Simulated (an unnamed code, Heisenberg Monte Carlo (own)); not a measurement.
## TlNiF3: the spin model worked by hand

Task: from a short table of exchange couplings for TlNiF3, derive the molecular field and what follows from it.

Main program and level: unnamed code; LDA with U = 6 eV on Ni d; plane-wave spin-polarised DFT, collinear, default PAW files, exchange couplings from one run's states.

In doubt: couplings from runs with rigid moments are approximate, which bears on exchange couplings and what follows from them.

**1. Starting point**

The structure is cubic, space group Pm-3m (No. 221). The conventional cell has a = 4.087 Å, b = 4.087 Å, c = 4.087 Å, α = 90.00°, β = 90.00°, γ = 90.00°. Tl has 12 F at 2.89 Å nearest. Nearest to Ni lie 6 F at 2.04 Å. Nearest to F lie 2 Ni at 2.04 Å. Farther neighbours and most contacts between anions are not listed.

**2. Given**

input.yaml reads:

```yaml
crystal:
  lattice:
    - [8.1747150466, 0.0, 0.0]
    - [4.0873575233, 4.0873575233, 0.0]
    - [4.0873575233, 0.0, 4.0873575233]
  atoms:
    - { symbol: Tl, position: [0.75, 0.5, 0.5] }
    - { symbol: Tl, position: [0.25, 0.5, 0.5] }
    - { symbol: Ni, position: [0.0, 0.0, 0.0], spin: 1.7 }
    - { symbol: Ni, position: [0.5, 0.0, 0.0], spin: -1.7 }
    - { symbol: F, position: [0.25, 0.0, 0.0] }
    - { symbol: F, position: [0.75, 0.0, 0.0] }
    - { symbol: F, position: [0.75, 0.5, 0.0] }
    - { symbol: F, position: [0.25, 0.5, 0.0] }
    - { symbol: F, position: [0.75, 0.0, 0.5] }
    - { symbol: F, position: [0.25, 0.0, 0.5] }
magnetization:
  spin_polarized: true
kpoints:
  mp_grid: { grid: [4, 8, 8] }
  band_path:
    path:
      - [0.0, 0.0, 0.0]
      - [0.0, 0.5, 0.0]
      - [0.25, 0.625, 0.25]
      - [0.75, 0.75, 0.375]
      - [0.0, 0.0, 0.0]
      - [0.5, 0.5, 0.5]
      - [0.5, 0.75, 0.25]
    npoints: 11
hamiltonian:
  xc: lda
  hubbard:
    sites: [{ species: Ni, l: d, u_eff: 6.0, starting_ns: occupation_matrices }]
    projectors: ortho-atomic
scf:
  occupations: { method: fermi_dirac, width: 0.05 }
  lower_state_search: "off"
output:
  write_bands: true
  eigenstates:
    nscf_kmesh: { grid: [4, 8, 8] }
    top_band: c104
    exchange_couplings: { magnetic: [{ species: Ni }] }
checkpoint:
  read: ground.run
```

On the command line:

```sh
> dft run input.yaml --threads 4 --pin off --max-ram 8192MiB --backend cpu --events-out ev --progress --plain --runs-dir out
```

Numbers of over 12 decimals in the logs are rounded to 6 here.

The program printed:

```text
[...]
k-point 0 ↑: bands = [... 48 lower, 4.4628, 4.4628, 4.4628, 4.6999, 9.8682, 9.8682, 12.5194, 13.4394, ... 9 higher]
  k-point 1 ↑: bands = [... 48 lower, 4.4245, 4.4686, 4.5789, 5.0801, 9.7912, 9.8683, 12.4897, 13.1070, ... 9 higher]
  k-point 2 ↑: bands = [... 48 lower, 4.4701, 4.4834, 5.2616, 5.7199, 9.6015, 9.8687, 11.9146, 12.5210, ... 9 higher]
  k-point 18 ↓: bands = [... 48 lower, 4.6593, 4.6593, 6.0408, 6.0712, 9.6809, 9.6809, 11.7907, 11.8323, ... 9 higher]
Occupation matrices written to <dir>
[key lines of the parts left out:]
SCF converged after 14 iterations
Magnetization: 0.0000 μB (52.0000 up, 52.0000 down)
Free energy (F): -38600.050162 eV
Fermi energy:    7.874705 eV
```

The job ended after 4.3 min (4 threads of Arm Neoverse V1, shared host; peak memory 2.1 GiB; 17 min of CPU time).

This run about the antiferromagnetic state, at constrained moments, gave the couplings below. The convention is E = −Σ J_ij e_i·e_j over ordered pairs of unit vectors, so every pair counts twice and J > 0 favours parallel moments. The Ni atoms that carry the moments see the same couplings, so one of them stands for all; s is +1 for neighbours whose moment is parallel in this state and −1 for opposed ones.

| distance (Å) | neighbours z | s | J (meV) |
| --- | --- | --- | --- |
| 4.09 | 6 | -1 | -5.41 |
| 5.78 | 12 | +1 | -0.1 |

Shells beyond 5.78 Å are left out: from this cut on the running sum stays, over the next shells, within 2.5 % of the sum out to 10.0 Å, so closeness to the program's value is partly built in; the exercise shows the formula.

**3. Mean-field temperature**

In mean field each spin sees h = 2 J₀ m along its own direction, with J₀ = Σ z s J (the 2 comes from counting each pair twice). For classical unit spins m = coth x − 1/x with x = h/k_BT, which is x/3 for small x, so order sets in at k_BT = 2 J₀/3.

| distance (Å) | z × s × J | term (meV) | running J₀ (meV) | 2 J₀/3k_B (K) |
| --- | --- | --- | --- | --- |
| 4.09 | 6 × (-1) × (-5.41) | 32.5 | 32.5 | 251 |
| 5.78 | 12 × (+1) × (-0.1) | -1.20 | 31.3 | 242 |

With k_B = 0.08617 meV/K: T = 2 × 31.26 / (3 × 0.08617) = 242 K. The program, summing all shells, gives 245 K.

**4. Energies of other orders**

The energy of a collinear order is −Σ z s J a spin, with the signs s of that order. Summed by program over every pair out to 10.0 Å, against the free energies of self-consistent runs at a smearing of 0.05 eV (meV a magnetic atom, above «antiferro q=(1/2,1/2,1/2) +−»; q in fractions of the reciprocal vectors of the smallest cell):

| typed order | from the couplings | self-consistent | largest moment (μB) |
| --- | --- | --- | --- |
| antiferro q=(0,1/2,1/2) +− | 20.1 | 21.0 | 1.73 |
| antiferro q=(0,0,1/2) +− | 41.6 | 43.9 | 1.75 |
| ferro + | 64.9 | 68.6 | 1.76 |

**5. Results**

- J₀ from the table: 31.3 meV
- mean-field temperature by hand: 242 K
- mean-field temperature of the program: 245 K

The table gives J₀ = 31.3 meV and a mean-field temperature of 242 K, 1.2 % from the program's value. Summed by distance, the neighbours at 4.09 Å support the order most, with 32.5 meV. The couplings miss the energies of the other orders by up to 5 %; leaving out the last 1 Å of pairs moves the sums by up to 0.0480 meV. Fluctuations lower the estimate: 160 K by Tyablikov, 164 K by Monte Carlo (own code), smoothed heat-capacity peak and 179 K by its susceptibility peak, against 245 K in mean field.

**Limits.** In sibling runs with other settings (the kind of rotation, the Hubbard U and strain; 1 of 9 at rigid moments) the mean-field temperature, where this order stays the lowest by its couplings, runs from 140 to 418 K. This exercise is set only for crystals whose listed pairs give the program's mean-field value within 4 %, so that agreement is no test of the method. Temperatures are for classical spins of fixed length. The cell is a computed entry of a database, at its computed volume; whether it is the phase that this substance takes at low temperature was not checked, so the results belong to this structure alone. The program's own search for lower states was off in the run that this rests on.

[Logs and program files are shortened in this print: banners, set-up blocks, solver, clock and traceback lines can be left out without a mark of their own.]

[Logs are printed without paths, hosts, clocks, repeated set-up lines and the standing remarks that a program may print on its own settings, such as how far it seeks lower states.]

[Hosts, paths, dates, database ids (printed as entryN), source tags and the programs' standing remarks are cut or masked in the printed files.]

[Where a cell is said to come from a database of computed structures, the database is the Materials Project.]
